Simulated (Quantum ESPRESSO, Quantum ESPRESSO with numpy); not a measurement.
# What limits the mobility in KBr

Aim: how strongly do carriers in KBr couple to the lattice, and what mobility can be expected?

Calculated with Quantum ESPRESSO 7.5; DFT PBE, scalar-relativistic, plane waves, PseudoDojo norm-conserving pseudopotentials, table sr-pbe-0.4.1-standard.

**1. Starting point**

The structure is cubic, space group Fm-3m (No. 225). Conventional cell: a = 6.600 Å, b = 6.600 Å, c = 6.600 Å, α = 90.00°, β = 90.00°, γ = 90.00°. K has 6 Br at 3.30 Å nearest. Nearest to Br lie 6 K at 3.30 Å. Farther neighbours and most contacts between anions are not listed.

**2. Ground state**

The self-consistent density of the unstrained cell, on which its band runs build.

File scf.in:

```
 &control
    calculation='scf',
    prefix='x',
    outdir='./tmp',
    pseudo_dir='./pseudo',
    tprnfor=.true.,
    tstress=.true.,
 /
 &system
    ibrav=0,
    nat=2,
    ntyp=2,
    ecutwfc=74.0,
    occupations='fixed',
    nbnd=10,
 /
 &electrons
    conv_thr=1.0d-12,
    mixing_beta=0.7,
    electron_maxstep=100,
 /
ATOMIC_SPECIES
 K      39.0983  K.upf
 Br     79.9040  Br.upf
CELL_PARAMETERS angstrom
     0.000000000    3.300000000    3.300000000
     3.300000000    0.000000000    3.300000000
     3.300000000    3.300000000    0.000000000
ATOMIC_POSITIONS crystal
 K      0.000000000   0.000000000   0.000000000
 Br     0.500000000   0.500000000   0.500000000
K_POINTS automatic
 6 6 6 0 0 0
```

On the command line:

```console
> OMP_NUM_THREADS=1 mpirun -n 4 pw.x -nk 4 -in scf.in > scf.out
```

What it wrote:

```text
Program PWSCF v.7.5

     This program is part of the open-source Quantum ESPRESSO suite
     for quantum simulation of materials; please cite
         "P. Giannozzi et al., J. Phys.:Condens. Matter 21 395502 (2009);
         "P. Giannozzi et al., J. Phys.:Condens. Matter 29 465901 (2017);
         "P. Giannozzi et al., J. Chem. Phys. 152 154105 (2020);
     in publications or presentations arising from this work. More details at

     Message from routine setup:
[...]
Total force =     0.000000     Total SCF correction =     0.000000

     Computing stress (Cartesian axis) and pressure

          total   stress  (Ry/bohr**3)                   (kbar)     P=        7.02
   0.00004773  -0.00000000   0.00000000            7.02       -0.00        0.00
  -0.00000000   0.00004773   0.00000000           -0.00        7.02        0.00
   0.00000000   0.00000000   0.00004773            0.00        0.00        7.02

     Writing all to output data dir ./tmp/x.save/ :
     XML data file, charge density, pseudopotentials, collected wavefunctions

   JOB DONE.
[key lines of the parts left out:]
!    total energy              =     -91.83627247 Ry
convergence has been achieved in  11 iterations
```

It took 7.2 s on 4 MPI ranks of Arm Neoverse V1, shared host; peak memory 0.09 GiB; 28 s of CPU time.

This step gave:

| Item | Value |
| --- | --- |
| free energy | -1249.4961 eV |
| energy per atom | -624.7481 eV |
| volume per atom | 35.94 Å³ |
| pressure | 0.702 GPa |
| gap on the ground-state mesh | 4.436 eV |

At this level the gap is 4.44 eV on the k-mesh of the self-consistent run, which can miss the band edges.

**3. Effective masses**

Central differences along 13 directions give the curvature at each extremum. Two step lengths are used, which the caption names.

File bands.in:

```
 &control
  verbosity = 'high'
    calculation='bands',
    prefix='x',
    outdir='./tmp',
    pseudo_dir='./pseudo',
 /
 &system
  nbnd = 16
    ibrav=0,
    nat=2,
    ntyp=2,
    ecutwfc=74.0,
    occupations='fixed',
 /
 &electrons
  diago_full_acc = .true.
  diago_thr_init = 1.0d-9
    conv_thr=1.0d-12,
    mixing_beta=0.7,
    electron_maxstep=100,
 /
ATOMIC_SPECIES
 K      39.0983  K.upf
 Br     79.9040  Br.upf
CELL_PARAMETERS angstrom
     0.000000000    3.300000000    3.300000000
     3.300000000    0.000000000    3.300000000
     3.300000000    3.300000000    0.000000000
ATOMIC_POSITIONS crystal
 K      0.000000000   0.000000000   0.000000000
 Br     0.500000000   0.500000000   0.500000000
K_POINTS crystal
 106
   0.000000000  0.000000000  0.000000000 1
   0.000000000  0.004201690  0.004201690 1
   0.004201690  0.000000000  0.004201690 1
   0.004201690  0.004201690  0.000000000 1
   0.002971044  0.002971044  0.005942088 1
  -0.002971044  0.002971044  0.000000000 1
   0.002971044  0.005942088  0.002971044 1
  -0.002971044  0.000000000  0.002971044 1
      [... 98 more points cut here ...]
```

On the command line:

```console
> OMP_NUM_THREADS=1 mpirun -n 4 pw.x -nk 4 -in bands.in > bands.out
```

What it wrote:

```text
[banner, memory and clock lines left out]
Program PWSCF v.7.5

     Atomic positions and unit cell read from directory:
     ./tmp/x.save/

     Message from routine setup:
     using ibrav=0 with symmetry is DISCOURAGED, use correct ibrav instead

     G-vector sticks info

     bravais-lattice index     =            0
     lattice parameter (alat)  =       8.8192  a.u.
     unit-cell volume          =     485.0298 (a.u.)^3
     number of atoms/cell      =            2
     number of atomic types    =            2
     number of electrons       =        16.00
[...]
k = 0.0059-0.0000 0.0000 (  5161 PWs)   bands (ev):

   -26.6619 -11.1781 -10.1388 -10.1388 -10.1388   1.1160   1.1164   1.1164
[...]
k =-0.0000 0.0059 0.0000 (  5161 PWs)   bands (ev):

[...]
k = 0.0000-0.0000 0.0059 (  5161 PWs)   bands (ev):

[...]
[... levels at further points cut ...]
          k = 0.0129-0.0129-0.0129 (  5149 PWs)   bands (ev):

   -26.6618 -11.1788 -10.1389 -10.1389 -10.1379   1.1112   1.1153   1.1153
     5.5614   8.7216   8.7285   8.7285   9.5475   9.5475  12.7258  15.9739

     XML data file, pseudopotentials, collected wavefunctions
```

The job ended after 40 s (4 MPI ranks; peak memory 0.08 GiB).

This step gave:

```
gap                             : 4.436 eV
least direct gap at the extrema : 4.436 eV
```

Principal masses from central differences at 0.008 and 0.03 1/Å; none where several bands meet, where no mass tensor could be fitted or where the gap at the point is too small for a parabola; 0.04 and 0.08 1/Å away from Γ, extrapolated to zero step, since the plane-wave count jumps with k. Band extrema:

| band | point | k1 | k2 | k3 | valleys in the zone | degeneracy | E - E_VBM (eV) | direct gap there (eV) | m1 (m_e) | m2 (m_e) | m3 (m_e) | DOS mass of one valley (m_e) | conductivity mass (m_e) | non-parabolicity (1/eV) |
| --- | --- | --- | --- | --- | --- | --- | --- | --- | --- | --- | --- | --- | --- | --- |
| conduction | Γ | 0 | 0 | 0 | 1 | 1 | 4.436 | 4.436 | 0.38 | 0.38 | 0.38 | 0.38 | 0.38 | - |
| valence | Γ | 0 | 0 | 0 | 1 | 3 | 0 | 4.436 | - | - | - | - | - | - |

The refined gap is 4.436 eV, within a few meV of the value on the ground-state mesh. The valence top is threefold here, which spin–orbit coupling would split.

**4. Deformation potentials**

Levels of different cells share no zero. Differences between bands need none; single edges are taken against the potential at the nuclei and a deep semicore band.

This step: DFT PBE, scalar-relativistic, plane waves, PseudoDojo norm-conserving pseudopotentials, table sr-pbe-0.4.1-standard (Quantum ESPRESSO with numpy post-processing).

Numbers from this step:

```
bulk modulus                            : 16.8 GPa
conduction volume potential             : -0.538 eV, from the deepest semicore band
valence volume potential                : 2.153 eV, from the deepest semicore band
C11                                     : 38.6 GPa
C12                                     : 5.9 GPa
C44                                     : 5 GPa
shear deformation potential b           : -0.156 eV (Bir-Pikus, valence band at Γ)
shear deformation potential d           : -1.275 eV (Bir-Pikus, valence band at Γ)
effective acoustic potentials           : 0.54, 2.69 eV, electrons and holes, as the scattering model takes them: the volume part, with a shear part where a uniaxial potential or b and d were obtained; below cubic symmetry the r.m.s. over the strain directions that were run, each counted once
volume deformation potential of the gap : -2.691 eV, dE_gap/dlnV
pressure coefficient of the gap         : 160 meV/GPa
```

Central differences at +-0.01; hydro per unit volume strain; trig: xy = yz = xz; mean over a degenerate set; potential at the nuclei: smooth potential under a Gaussian of 0.2 Å, mean over atoms; neither reference gives absolute potentials. Deformation, by row:

| strain | band | point | kx (Å⁻¹) | ky (Å⁻¹) | kz (Å⁻¹) | dE/d(strain), from the electrostatic potential at the nuclei (eV) | the same from the deepest semicore band (eV) | lowest branch less the mean (eV) | highest branch less the mean (eV) |
| --- | --- | --- | --- | --- | --- | --- | --- | --- | --- |
| hydro | conduction | Γ | 0 | 0 | 0 | -1.654 | -0.538 | - | - |
| hydro | valence | Γ | 0 | 0 | 0 | 1.037 | 2.153 | 0 | 0 |
| zz | conduction | Γ | 0 | 0 | 0 | -1.652 | -0.533 | - | - |
| zz | valence | Γ | 0 | 0 | 0 | 1.035 | 2.154 | -0.312 | 0.156 |
| trig | conduction | Γ | 0 | 0 | 0 | -0.012 | -0.01 | - | - |
| trig | valence | Γ | 0 | 0 | 0 | 0.006 | 0.008 | -4.417 | 2.209 |

One per cent more volume, by uniform scaling, moves the gap of 4.44 eV by -27 meV.

**5. Linear response at Γ**

Polar scattering is set by the two dielectric constants and the longitudinal optical modes, which linear response at the zone centre gives.

This step: DFT PBE, scalar-relativistic, plane waves, PseudoDojo norm-conserving pseudopotentials, table sr-pbe-0.4.1-standard (Quantum ESPRESSO 7.5).

File ph.in:

```
phonons
 &inputph
    prefix='x',
    outdir='./tmp',
    fildyn='g.dyn',
    tr2_ph=1.0d-16,
    epsil=.true.,
 /
0.000000000 0.000000000 0.000000000
```

scf.in is that of step 2.

On the command line:

```console
> OMP_NUM_THREADS=1 mpirun -n 4 ph.x -nk 4 -in ph.in > ph.out
```

What it wrote:

```text
[banner, memory and clock lines left out]
Program PHONON v.7.5

     ./tmp/x.save/

     IMPORTANT: XC functional enforced from input :
     Exchange-correlation= PBE
                           (   1   4   3   4   0   0   0)
     Any further DFT definition will be discarded
     Please, verify this is what you really want

     G-vector sticks info

     Reading collected, re-writing distributed wavefunctions in ./tmp/

     Number and degeneracy of irreps per q-point
       N         xq(1)         xq(2)         xq(3)   N irreps
[...]
freq (    1) =      -0.064566 [THz] =      -2.153694 [cm-1]
     freq (    2) =      -0.064566 [THz] =      -2.153694 [cm-1]
     freq (    3) =      -0.064566 [THz] =      -2.153694 [cm-1]
     freq (    4) =       3.372116 [THz] =     112.481685 [cm-1]
     freq (    5) =       3.372116 [THz] =     112.481685 [cm-1]
     freq (    6) =       3.372116 [THz] =     112.481685 [cm-1]
 **************************************************************************

     Mode symmetry, O_h (m-3m)  point group:

     freq (   1-   3) =         -2.2  [cm-1]   --> T_1u G_15  G_4- I
     freq (   4-   6) =        112.5  [cm-1]   --> T_1u G_15  G_4- I
```

It took 1.8 min on 4 MPI ranks; peak memory 0.31 GiB; 7.2 min of CPU time.

Numbers from this step:

```yaml
gamma_frequencies: -2.15, -2.15, -2.15, 112.5, 112.5, 112.5 cm⁻¹ (negative: imaginary), no sum rule, no LO-TO term
gamma_symmetry: T_1u G_15 G_4- I, T_1u G_15 G_4- I, T_1u G_15 G_4- I, T_1u G_15 G_4- I, T_1u G_15 G_4- I, T_1u G_15 G_4- I
```

ε∞:

```
2.56 0.00 0.00
0.00 2.56 0.00
0.00 0.00 2.56
```

Born charge (rows field, columns displacement), before the sum rule (e), principal values of the symmetric part by kind of site:

| atom | atoms with these values | low | middle | high | mean |
| --- | --- | --- | --- | --- | --- |
| K1 | 1 | 1.13 | 1.13 | 1.13 | 1.13 |
| Br2 | 1 | -1.13 | -1.13 | -1.13 | -1.13 |

In full for Br2:

```
-1.13  0.00  0.00
 0.00 -1.13  0.00
 0.00  0.00 -1.13
```

Normalised displacements of the dynamical-matrix file; no sum rule. Modes at Γ, with each element's share of the kinetic energy:

| mode | frequency (cm⁻¹) | symmetry | K % | Br % |
| --- | --- | --- | --- | --- |
| 1 | -2.2 | T_1u G_15 G_4- I | 33 | 67 |
| 2 | -2.2 | T_1u G_15 G_4- I | 33 | 67 |
| 3 | -2.2 | T_1u G_15 G_4- I | 33 | 67 |
| 4 | 112.5 | T_1u G_15 G_4- I | 67 | 33 |
| 5 | 112.5 | T_1u G_15 G_4- I | 67 | 33 |
| 6 | 112.5 | T_1u G_15 G_4- I | 67 | 33 |

Displacements in mode 5 (112.5 cm⁻¹), the largest set to 1:
```
K1   0.65  1.00  0.00
Br2 -0.32 -0.49  0.00
```

The ε∞ is isotropic, 2.56. Mean Born charge (rows field, columns displacement), before the sum rule: K1 1.13, Br2 -1.13 e.

**6. Modes, infrared intensities and the static constant**

The dynamical matrix is diagonalised with the sum rule, and the modes' dipoles give the ionic part of the static constant.

File dynmat.in:

```
 &input
    fildyn='g.dyn',
    asr='simple',
    fileig='dynmat.eig',
    lperm=.true.,
 /
```

On the command line:

```console
> dynmat.x -in dynmat.in > dynmat.out
```

What it wrote:

```text
[banner, memory and clock lines left out]
Program DYNMAT v.7.5

     Reading Dynamical Matrix from file g.dyn
     ...Force constants read
     ...epsilon and Z* read
     A direction for q was not specified:TO-LO splitting will be absent

     Polarizability (A^3 units)
     multiply by 0.658442 for Clausius-Mossotti correction
         8.900837   -0.000000   -0.000000
        -0.000000    8.900837   -0.000000
         0.000000   -0.000000    8.900837

     IR activities are in (D/A)^2/amu units

# mode   [cm-1]    [THz]      IR
    1     -0.00   -0.0000    0.0000
    2     -0.00   -0.0000    0.0000
    3      0.00    0.0000    0.0000
    4    112.50    3.3727    1.1175
    5    112.50    3.3727    1.1175
    6    112.50    3.3727    1.1175

Electronic dielectric permittivity tensor (relative, adimensional)
[...]
... with zone-center polar mode contributions
[...]
0.000000    5.176151    0.000000
         0.000000    0.000000    5.176151
```

Run time: 0.45 s. Hardware: 1 thread; peak memory 0.31 GiB.

Numbers from this step:

| Item | Value |
| --- | --- |
| frequencies | 0, 0, 0, 112.5, 112.5, 112.5 cm⁻¹ |

Unit eigenvectors of the mass-weighted matrix after the sum rule; no LO-TO term. The modes at Γ (shares of kinetic energy by element, %):

| mode | frequency (cm⁻¹) | symmetry | K % | Br % |
| --- | --- | --- | --- | --- |
| 1 | 0.0 | T_1u G_15 G_4- I | 33 | 67 |
| 2 | 0.0 | T_1u G_15 G_4- I | 33 | 67 |
| 3 | 0.0 | T_1u G_15 G_4- I | 33 | 67 |
| 4 | 112.5 | T_1u G_15 G_4- I | 67 | 33 |
| 5 | 112.5 | T_1u G_15 G_4- I | 67 | 33 |
| 6 | 112.5 | T_1u G_15 G_4- I | 67 | 33 |

Each mode apart, no LO-TO term. Lines of the infrared spectrum (strongest = 100):

| position (cm⁻¹) | lines merged | label | IR intensity, relative |
| --- | --- | --- | --- |
| 112 | 3 | T_1u G_15 G_4- I | 100 |

ε₀ (ions relaxed, fixed cell):

```
5.18 0.00 0.00
0.00 5.18 0.00
0.00 0.00 5.18
```

The highest mode in this list at Γ, 112.5 cm⁻¹, has its largest share on K (67 % of the kinetic energy). The strongest infrared line lies at 112 cm⁻¹ (T_1u G_15 G_4- I).

**7. Zone-centre modes with the field of longitudinal waves**

File dynmat.in:

```
 &input
    fildyn='g.dyn',
    asr='simple',
    fileig='dynmat.eig',
    q(1)=1.0,
    q(2)=0.0,
    q(3)=0.0,
 /
```

On the command line:

```console
> dynmat.x -in dynmat.in > dynmat.out
```

What it wrote:

```text
[banner, memory and clock lines left out]
Program DYNMAT v.7.5

     Reading Dynamical Matrix from file g.dyn
     ...Force constants read
     ...epsilon and Z* read

     Polarizability (A^3 units)
     multiply by 0.658442 for Clausius-Mossotti correction
         8.900837   -0.000000   -0.000000
        -0.000000    8.900837   -0.000000
         0.000000   -0.000000    8.900837

     IR activities are in (D/A)^2/amu units

# mode   [cm-1]    [THz]      IR
    1     -0.00   -0.0000    0.0000
    2     -0.00   -0.0000    0.0000
    3     -0.00   -0.0000    0.0000
    4    112.50    3.3727    1.1175
    5    112.50    3.3727    1.1175
    6    160.09    4.7994    1.1175
```

Wall time 0.45 s (1 thread); peak memory 0.31 GiB.

Numbers from this step:

```yaml
frequencies: 0, 0, 0, 112.5, 112.5, 160.1 cm⁻¹
```

**8. Polaron and mobility models**

The masses and dielectric data now enter closed formulas: Feynman's polaron for polar coupling.

This step: DFT PBE, scalar-relativistic, plane waves, PseudoDojo norm-conserving pseudopotentials, table sr-pbe-0.4.1-standard (Quantum ESPRESSO with numpy post-processing).

Isotropic Froehlich model, one effective LO mode; binding, v, w, mass and radius near 0 K, while the mobility takes v and w at 300 K. Polarons, by row:

| carrier | Froehlich alpha | alpha hw (meV) | Feynman binding energy (meV) | v | w | model mass v²/w² (band masses) | radius (Å) | Hellwarth mobility at 300 K (cm²/Vs) |
| --- | --- | --- | --- | --- | --- | --- | --- | --- |
| electron | 3.2 | 63.4 | 66.8 | 3.42 | 2.47 | 1.93 | 30.3 | 18.7 |
| hole | 8.62 | 171 | 216 | 9.07 | 1.3 | 48.5 | 4.84 | 0.209 |

Polar modes alone. The electron mobility, Hellwarth polaron by temperature:

| temperature (K) | electron mobility, Hellwarth polaron (cm²/Vs) |
| --- | --- |
| 100 | 51.8 |
| 150 | 30.4 |
| 200 | 23.8 |
| 300 | 18.7 |
| 400 | 16.4 |
| 500 | 15 |
| 700 | 13.2 |

Polar modes alone. The hole mobility, Hellwarth polaron by temperature:

| temperature (K) | hole mobility, Hellwarth polaron (cm²/Vs) |
| --- | --- |
| 100 | 0.736 |
| 150 | 0.301 |
| 200 | 0.223 |
| 300 | 0.209 |
| 400 | 0.224 |
| 500 | 0.238 |
| 700 | 0.257 |

Formulas: α = (e²/4πε₀ħ)(1/ε∞ − 1/ε₀)√(m/2ħω) with the density-of-states mass of one valley; Feynman's variational v and w at temperature (Ōsaka), with Hellwarth's mobility on the conductivity mass; acoustic rate ∝ D² kT g(E)/C; Brooks–Herring impurities; elastic rates added at each energy, and the polar term solved with its in-scattering on Rode's ladder of energies E ± ħω; hydrogenic level 13.6 eV · m/ε₀² on the conductivity mass.

The models took:

| Quantity | Value |
| --- | --- |
| masses from | DFT PBE, scalar-relativistic, plane waves, PseudoDojo norm-conserving pseudopotentials, table sr-pbe-0.4.1-standard  |
| coupling from | DFT PBE, scalar-relativistic, plane waves, PseudoDojo norm-conserving pseudopotentials, table sr-pbe-0.4.1-standard  |
| ε∞ | 2.556  |
| ε static | 5.176  |
| LO energy | 19.85 meV, effective (Hellwarth-Biaggio B) |
| longitudinal modulus | 29.5 GPa |
| potential reference | deepest semicore band  |
| electron DOS mass | 0.38 m_e, one valley and band |
| electron conductivity mass | 0.38 m_e |
| electron valleys or bands | 1  |
| hole DOS mass | 2.76 m_e, one valley and band |
| hole conductivity mass | 3.13 m_e |
| hole valleys or bands | 3  |

**9. Outcome**

```yaml
electron_polaron: α = 3.2, binding 66.8 meV, Hellwarth mobility (polar modes) 18.7 cm²/Vs at 300 K
hole_polaron: α = 8.62, binding 216 meV, Hellwarth mobility (polar modes) 0.209 cm²/Vs at 300 K
```

**Reading.** The electron couples with intermediate strength, and forms a large polaron of raised mass. The hole couples strongly (α over 6): the continuum model fails near the lattice spacing, and a small polaron is likely. No relaxation-time mobility is given for the electron: its polar coupling is too strong for a scattering picture. No relaxation-time mobility is given for the hole: its polar coupling is too strong for a scattering picture. The continuum model cannot tell whether a carrier traps itself on a few atoms, as holes do in many halides and oxides. These are closed-form models on parabolic, isotropic bands, good for trends. They leave out intervalley, optical deformation and piezoelectric scattering, so where polar coupling is weak the mobilities can be several times too high, for holes up to ten times. Semilocal functionals usually give gaps that are too small, and light masses that are too light along with them. Spin–orbit coupling is left out, which can shift and split bands of the heavier elements.

[Launcher and loader lines and one remark on files are left out of these logs.]

[Logs are printed without paths, hosts, clocks, repeated set-up lines and the standing remarks that a program may print on its own settings, such as how far it seeks lower states.]

[Hosts, paths, dates, database ids (printed as entryN), source tags and the programs' standing remarks are cut or masked in the printed files.]
